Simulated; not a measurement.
# ReS2 (P-1): a sound gap and some common mistakes, part 2 of 2

A sound LDA run on ReS2 (P-1) is set beside faulty ones.

DFT, LDA, plane waves, PAW.

So far. Step 2 (The sound run: LDA bands): The gap is indirect, with the least direct gap 0.004 eV higher.

### Step 5. Faulty input 3

input.yaml reads:

```yaml
crystal:
  lattice:
    - [11.9032973606, -0.0122245248, -0.0116623404]
    - [5.8345449259, 10.6005618134, 0.015936931]
    - [0.2130107744, 6.3258467598, 22.6885313686]
  atoms:
    - { symbol: Re, position: [0.18820557, 0.06572826, 0.24591645] }
    - { symbol: Re, position: [0.31348089, 0.43727747, 0.25336418] }
    - { symbol: Re, position: [0.76208566, 0.03885366, 0.2486674] }
    - { symbol: Re, position: [0.68651911, 0.56272253, 0.74663582] }
    - { symbol: Re, position: [0.81179443, 0.93427174, 0.75408355] }
    - { symbol: Re, position: [0.2603945, 0.53584692, 0.74939054] }
    - { symbol: Re, position: [0.7396055, 0.46415308, 0.25060946] }
    - { symbol: Re, position: [0.23791434, 0.96114634, 0.7513326] }
    - { symbol: S, position: [0.90889907, 0.71047418, 0.15732994] }
    - { symbol: S, position: [0.59948568, 0.78042134, 0.87170112] }
    - { symbol: S, position: [0.36981381, 0.7466061, 0.14445242] }
    - { symbol: S, position: [0.13900322, 0.72891192, 0.88570891] }
    - { symbol: S, position: [0.3593166, 0.76816673, 0.61495772] }
    - { symbol: S, position: [0.13192326, 0.75631768, 0.35485787] }
    - { symbol: S, position: [0.63018619, 0.2533939, 0.85554758] }
    - { symbol: S, position: [0.86807674, 0.24368232, 0.64514213] }
    - { symbol: S, position: [0.1011616, 0.2833301, 0.37104586] }
    - { symbol: S, position: [0.59280758, 0.79250524, 0.34195826] }
    - { symbol: S, position: [0.09110093, 0.28952582, 0.84267006] }
    - { symbol: S, position: [0.40719242, 0.20749476, 0.65804174] }
    - { symbol: S, position: [0.86099678, 0.27108808, 0.11429109] }
    - { symbol: S, position: [0.6406834, 0.23183327, 0.38504228] }
    - { symbol: S, position: [0.40051432, 0.21957866, 0.12829888] }
    - { symbol: S, position: [0.8988384, 0.7166699, 0.62895414] }
kpoints:
  mp_grid: { grid: [2, 2, 1] }
hamiltonian:
  xc: lda
scf:
  occupations: { method: fermi_dirac, width: 0.1 }
  n_extra_bands: 12
  max_iter: 50
output:
  eigenvalues: true
  forces: true
  stress: true
```

Run with:

```bash
> dft run input.yaml --threads 3 --pin off --max-ram 92160MiB --backend cuda --events-out ev --progress --plain --runs-dir out --devices 1 --max-vram 13GiB
```

Numbers of over 12 decimals in the logs are rounded to 6 here.

The program printed:

```text
scf.n_extra_bands = 12 over 108 filled bands (N_el = 216.0): the run solves 120 bands
GPUs: using 1 of 1 available (devices: 1).
Engine: dft, x86_64-unknown-linux-gnu
Pseudopotentials: kind: paw
Pseudopotential: Re, paw, valence charge 15, recommended cutoff 420 eV (normal), Re.paw
Pseudopotential: S, paw, valence charge 6, recommended cutoff 420 eV (normal), S.paw
Functional definition: SPW92
  exchange = slater_x
  correlation = pw_c
concurrent solve slots: 2 of 3 are kept, ahead of what memory takes: no pass of the eigensolver takes more rounds on 2
device memory: the entry about to start is reckoned to put 8.2 GiB on a device that reports 57.8 GiB free (of which the cap on the GPU budget leaves the run 13.0 GiB)
GPU FFT provider: cuFFT
GPU libraries: cuBLAS 13.8.2, cuFFT 12.4.0, cuSOLVER 12.3.4
Crystal: 24 atoms, lattice volume = 2862.890 Å³
Basis set: ecut = 420 eV, 55935 PW (Γ)
Bands: 120, of which v1, the nominal top of the filled ones, is band 108 counted from 1 (107 counted from 0)
Symmetry: 2 space group operations
Space group: P-1 (ITA 2), of the structure as read, at distance tolerance 1.4e-4 Å
k-points: 4
Non-local potential: Re, projectors of the file, l = 0: 3, l = 1: 2, l = 2: 2, l = 3: 1
Non-local potential: S, projectors of the file, l = 0: 2, l = 1: 2, l = 2: 2
PAW form: soft (Blöchl's): semilocal exchange-correlation on the pseudo side does not see the compensation charge
PAW frozen core: Re, regenerated for the run's functional, and the local potential with it (the file was generated under x = pbe(κ = 0.804, μ = 0.219515), c = pbe(β = 0.066725))
PAW frozen core: S, regenerated for the run's functional, and the local potential with it (the file was generated under x = pbe(κ = 0.804, μ = 0.219515), c = pbe(β = 0.066725))
PAW one-centre angular grid: Re, 590 points (default); XC on 64 Gauss nodes
PAW one-centre angular grid: S, 110 points (default); XC on 64 Gauss nodes
Initial density: superposition of atomic densities (neutral atoms: chi_scale 0, normalization atom), corrected by the library's trained network
Initial wavefunctions: pseudopotential atomic-orbital guess
GPU buffer pool allocated for 1036800 grid points (all kernels)
GPU transforms: local potential and band sums: pruned to the plane-wave sphere, on 80×81×160
Functional: x = slater, c = lda
SCF iter   1: F=—  HF=-98632.158574 eV  |F-HF|=—  |Δ(HF+E_count)|=         —  Δρ=7.89e-2  dr2=8.63e2  ethr=1.77e-3  ⟨swp⟩=5.0  Hψ=1654  notcnv=0
preconditioner: auto → LDOS  [metal: Δε(μ)=0.005 eV  Ē_g=2.474 eV  σ=0.100 eV  W_gap=0.01  n_scr=278 (ndim 8)  ℏωp=8.6 eV  f_vac=0.460  D(μ)=120.25/eV (n_scr^D=1016)  β→1.0]
SCF iter   2: F=—  HF=-98659.057625 eV  |F-HF|=—  |Δ(HF+E_count)|=    2.69e1  Δρ=7.91e-2  dr2=7.33e2  ethr=1.77e-3  ⟨swp⟩=3.0  Hψ=1184  notcnv=0
SCF iter   3: F=—  HF=-98639.267407 eV  |F-HF|=—  |Δ(HF+E_count)|=    1.98e1  Δρ=5.52e-2  dr2=3.98e2  ethr=1.77e-3  ⟨swp⟩=2.0  Hψ=1024  notcnv=0
SCF iter   4: F=—  HF=-98627.474103 eV  |F-HF|=—  |Δ(HF+E_count)|=    1.18e1  Δρ=4.22e-2  dr2=2.23e2  ethr=1.77e-3  ⟨swp⟩=3.2  Hψ=1515  notcnv=0
SCF iter   5: F=—  HF=-98623.944636 eV  |F-HF|=—  |Δ(HF+E_count)|=    3.53e0  Δρ=2.65e-2  dr2=9.37e1  ethr=1.77e-3  ⟨swp⟩=2.0  Hψ=652  notcnv=0
SCF iter   6: F=—  HF=-98621.913638 eV  |F-HF|=—  |Δ(HF+E_count)|=    2.03e0  Δρ=2.01e-2  dr2=5.06e1  ethr=1.77e-3  ⟨swp⟩=2.0  Hψ=725  notcnv=0
SCF iter   7: F=—  HF=-98621.317430 eV  |F-HF|=—  |Δ(HF+E_count)|=   5.96e-1  Δρ=1.82e-2  dr2=3.17e1  ethr=1.77e-3  ⟨swp⟩=2.0  Hψ=636  notcnv=0
SCF iter   8: F=—  HF=-98627.305889 eV  |F-HF|=—  |Δ(HF+E_count)|=    5.99e0  Δρ=5.61e-2  dr2=4.37e2  ethr=1.77e-3  ⟨swp⟩=3.2  Hψ=1497  notcnv=0  recentre
SCF iter   9: F=—  HF=-98620.701759 eV  |F-HF|=—  |Δ(HF+E_count)|=    6.60e0  Δρ=6.42e-3  dr2=2.31e0  ethr=1.77e-3  ⟨swp⟩=3.0  Hψ=1554  notcnv=0
SCF iter  10: F=—  HF=-98620.646858 eV  |F-HF|=—  |Δ(HF+E_count)|=   5.49e-2  Δρ=4.56e-3  dr2=1.18e0  ethr=1.07e-3  ⟨swp⟩=3.2  Hψ=1050  notcnv=0
[...]
SCF iter  47: F=—  HF=-98620.599434 eV  |F-HF|=—  |Δ(HF+E_count)|=   1.80e-8  Δρ=9.79e-6  dr2=4.20e-6  ethr=1.93e-9  ⟨swp⟩=1.0  Hψ=480  notcnv=0
SCF iter  48: F=—  HF=-98620.599434 eV  |F-HF|=—  |Δ(HF+E_count)|=   2.59e-8  Δρ=9.11e-6  dr2=3.61e-6  ethr=1.93e-9  ⟨swp⟩=1.0  Hψ=976  notcnv=0
SCF iter  49: F=—  HF=-98620.599434 eV  |F-HF|=—  |Δ(HF+E_count)|=   2.93e-8  Δρ=8.16e-6  dr2=2.86e-6  ethr=1.67e-9  ⟨swp⟩=1.0  Hψ=976  notcnv=0
SCF iter  50: F=—  HF=-98620.599434 eV  |F-HF|=—  |Δ(HF+E_count)|=   3.36e-9  Δρ=5.28e-6  dr2=9.73e-7  ethr=1.32e-9  ⟨swp⟩=1.0  Hψ=981  notcnv=0
Error: did not converge after 50 iterations: dr2 = 9.73e-7 (threshold 1.00e-7), under the density mixer `msr1`, which `scf.mixing.algorithm: auto` chose by the deck's other keys (type `scf.mixing.algorithm: msr1` to keep it); the highest band holds charge, and too few bands can keep an SCF from converging: raise `scf.n_extra_bands` (try 132 bands in all); raise `scf.max_iter`, which need not help a stalled SCF, or ad [...]
```

Run time: 12 s. Hardware: 1 × NVIDIA H100 80GB HBM3 (shared by 6 runs) with 3 threads of AMD EPYC 7R13 (Zen 3), shared host; peak memory 1.4 GiB.

Question: What is the fault?

Residual by cycle:

cycle, log10 residual and a bar from the least value:
```
        1        2.9 ##############################
        5        2.0 ###########################
       10        0.1 ####################
       14       -0.5 ##################
       19       -2.1 #############
       23       -3.3 #########
       28       -4.1 ######
       32       -4.9 ####
       37       -4.6 #####
       41       -4.8 ####
       46       -5.3 ##
       50       -6.0
```

The run stopped without converging, so none of its numbers is a property of the system.

After 50 cycles the residual stands at 9.7e-7, still falling. The cap of 50 cycles in the input ended the loop.

The program's message: “Error: did not converge after 50 iterations: dr2 = 9.73e-7 (threshold 1.00e-7), under the density mixer `msr1`, which `scf.mixing.algorithm: auto` chose by the deck's other keys (type `scf.mixing.algo …”

The fault: lattice typed in bohr. The numbers were read as ångström, so the cell is 1.89 times too long in every direction and the atoms are nearly free.

### Step 6. Faulty input 4

input.yaml reads:

```yaml
crystal:
  lattice:
    - [6.2989537799, -0.00646894, -0.0061714448]
    - [3.087508251, 5.6095758075, 0.0084334608]
    - [0.112720449, 3.3474939886, 12.0062539056]
  atoms:
    - { symbol: Re, position: [0.1875100997, 0.0651749851, 0.2459762644] }
    - { symbol: Re, position: [0.3124637612, 0.434739391, 0.2540115758] }
    - { symbol: Re, position: [0.761731171, 0.0364124181, 0.2487564653] }
    - { symbol: Re, position: [0.6875362388, 0.565260609, 0.7459884242] }
    - { symbol: Re, position: [0.8124899003, 0.9348250149, 0.7540237356] }
    - { symbol: Re, position: [0.2617566349, 0.5364951982, 0.7487693656] }
    - { symbol: Re, position: [0.7382433651, 0.4635048018, 0.2512306344] }
    - { symbol: Re, position: [0.238268829, 0.9635875819, 0.7512435347] }
    - { symbol: S, position: [0.9062849715, 0.7128833878, 0.1521538372] }
    - { symbol: S, position: [0.6014588571, 0.7791565756, 0.8796751717] }
    - { symbol: S, position: [0.3640402707, 0.7527491867, 0.1385837188] }
    - { symbol: S, position: [0.1446811686, 0.7217048739, 0.8943923913] }
    - { symbol: S, position: [0.3553470861, 0.7783724024, 0.6056207948] }
    - { symbol: S, position: [0.135933882, 0.7471647778, 0.3614074152] }
    - { symbol: S, position: [0.6359597293, 0.2472508133, 0.8614162812] }
    - { symbol: S, position: [0.864066118, 0.2528352222, 0.6385925848] }
    - { symbol: S, position: [0.101423838, 0.2790806017, 0.3796591661] }
    - { symbol: S, position: [0.5936918728, 0.787028944, 0.3478334048] }
    - { symbol: S, position: [0.0937150285, 0.2871166122, 0.8478461628] }
    - { symbol: S, position: [0.4063081272, 0.212971056, 0.6521665952] }
    - { symbol: S, position: [0.8553188314, 0.2782951261, 0.1056076087] }
    - { symbol: S, position: [0.6446529139, 0.2216275976, 0.3943792052] }
    - { symbol: S, position: [0.3985411429, 0.2208434244, 0.1203248283] }
    - { symbol: S, position: [0.898576162, 0.7209193983, 0.6203408339] }
kpoints:
  mp_grid: { grid: [4, 4, 2] }
  band_path:
    path:
      - [0.0, 0.0, 0.0]
      - [0.5, 0.0, 0.0]
      - [0.0, 0.0, -0.5]
      - [0.0, 0.5, 0.5]
      - [0.5, 0.5, 0.0]
      - [0.0, 0.5, 0.0]
      - [0.5, 0.5, 0.5]
      - [0.5, 0.0, -0.5]
      - [0.0, 0.25, -0.5]
    npoints: 1
hamiltonian:
  xc: lda
scf:
  occupations: { method: fermi_dirac, width: 0.05 }
  n_extra_bands: 12
  max_iter: 60
output:
  eigenvalues: true
  forces: true
  stress: true
  write_density: true
  write_potential: true
  elf: true
  volumetric_format: npy
total_charge: 2
```

The program printed:

```text
[...]
GPUs: using 1 of 1 available (devices: 1).
[...]
GPU FFT provider: cuFFT
GPU libraries: cuBLAS 13.8.2, cuFFT 12.4.0, cuSOLVER 12.3.4
Crystal: 24 atoms, lattice volume = 424.237 Å³
Basis set: ecut = 420 eV, 8317 PW (Γ)
Bands: 119, of which v1, the nominal top of the filled ones, is band 107 counted from 1 (106 counted from 0)
Symmetry: 2 space group operations
[...]
k-points: 20 of 32
[...]
GPU buffer pool allocated for 182250 grid points (all kernels)
[...]
SCF iter   1: F=—  HF=-98814.496020 eV  |F-HF|=—  |Δ(HF+E_count)|=         —  Δρ=4.48e-2  dr2=2.53e1  ethr=1.77e-3  ⟨swp⟩=7.1  Hψ=10385  notcnv=0
[...]
SCF iter  11: F=-98810.936556 eV  HF=-98810.936556 eV  |F-HF|=8.18e-9  |Δ(HF+E_count)|=   2.20e-8  Δρ=1.08e-6  dr2=9.45e-9  ethr=4.67e-11  ⟨swp⟩=18.6  Hψ=25982  notcnv=0
SCF 1 converged in 11 iterations: F = -98810.936556 eV  dr2 = 9.45e-9
[...]
SCF converged after 11 iterations
Free energy (F): -98810.936556 eV
[...]
Internal energy: -98810.828608 eV  (E = F + TS)
E sigma→0 (E₀):  -98810.882582 eV
Entropy (-TS):   -0.107948 eV (-4.498 meV/atom)
Fermi energy:    10.615044 eV
[...]
--- Forces (eV/Å), atoms counted from 1 ---
  atom   1  Re    -0.05217942     0.04458032     0.00360982
  atom   2  Re     0.05222985    -0.04440515    -0.00397901
  atom   3  Re    -0.21589063    -0.03044442    -0.04722008
  atom   4  Re    -0.05222985     0.04440515     0.00397901
  atom   5  Re     0.05217942    -0.04458032    -0.00360982
  atom   6  Re    -0.21573656    -0.03035640    -0.04677523
  atom   7  Re     0.21573656     0.03035640     0.04677523
  atom   8  Re     0.21589063     0.03044442     0.04722008
[...]
atom  21  S      0.04197702    -0.13790714    -0.09827810
  atom  22  S     -0.04204277     0.13761164     0.09851028
  atom  23  S     -0.02581320     0.08126510    -0.06617754
  atom  24  S     -0.02613929     0.08141953    -0.06679572
  max |Σ_I F_I| component: 5.90e-17 eV/Å
--- Stress (GPa, compression-positive) ---
        0.155762      -0.315468      -0.147939
       -0.315468       1.489300       0.235902
       -0.147939       0.235902      -0.547270
  P = ⅓ Tr σ = 0.3659 GPa (3.659 kbar)
--- Band table (eV; the first three rows and the last of 20) ---
  k-point 0: bands = [... 103 lower, 10.3966, 10.5007, 10.5322, 10.6078, 10.8653, 12.0902, 12.3024, 12.7684, ... 8 higher]
  k-point 1: bands = [... 103 lower, 10.3786, 10.4620, 10.4620, 10.8014, 10.8015, 12.1958, 12.1958, 12.7930, ... 8 higher]
  k-point 2: bands = [... 103 lower, 10.3880, 10.5074, 10.5583, 10.5587, 10.7703, 12.3291, 12.3938, 12.7567, ... 8 higher]
  k-point 19: bands = [... 103 lower, 10.2100, 10.2864, 10.2865, 10.3952, 10.3952, 12.3858, 12.3858, 12.5456, ... 8 higher]
```

Wall time 13 s (1 × NVIDIA H100 80GB HBM3 (shared by 6 runs) with 3 threads); peak memory 1.3 GiB; 20 s of CPU time.

It printed:

```
Fermi energy     : 10.62 eV
pressure         : 0.3659 GPa
gap              : -0.4061 eV
least direct gap : 3.30e-5 eV
```

Q: What is wrong here?

The run ended normally, though the input holds a fault or crude settings.

The fault: a charged cell. The added or removed charge fills or empties states, and the cell is no longer the neutral crystal; it is another system. The gap by band count reads -0.41 eV (the bands overlap) against 1.21 eV.

### Step 7. What came out

| Item | Value |
| --- | --- |
| sound run | gap 1.21 eV |
| cutoff far too low | converged, gap 0.65 eV |
| too few SCF iterations | not converged |
| lattice typed in bohr | not converged |
| a charged cell | converged, gap -0.41 eV |

2 of the 4 faulty inputs ran to the end and printed a gap: a normal exit is no proof of a sound input, and warnings, forces and pressure in the log are worth a look.

[Paths, hosts, dates, memory and timing lines, banners, echoed tables and standing remarks are left out of the program output.]

[Logs are printed without paths, hosts, clocks, repeated set-up lines and the standing remarks that a program may print on its own settings, such as how far it seeks lower states.]

[Runs of the session that timed out or met a known fault of the program may be left out.]

[Cells called generated may have been cut or substituted from an entry of the Crystallography Open Database or the Materials Project.]

[Hosts, paths, dates, database ids (printed as entryN), source tags and the programs' standing remarks are cut or masked in the printed files.]
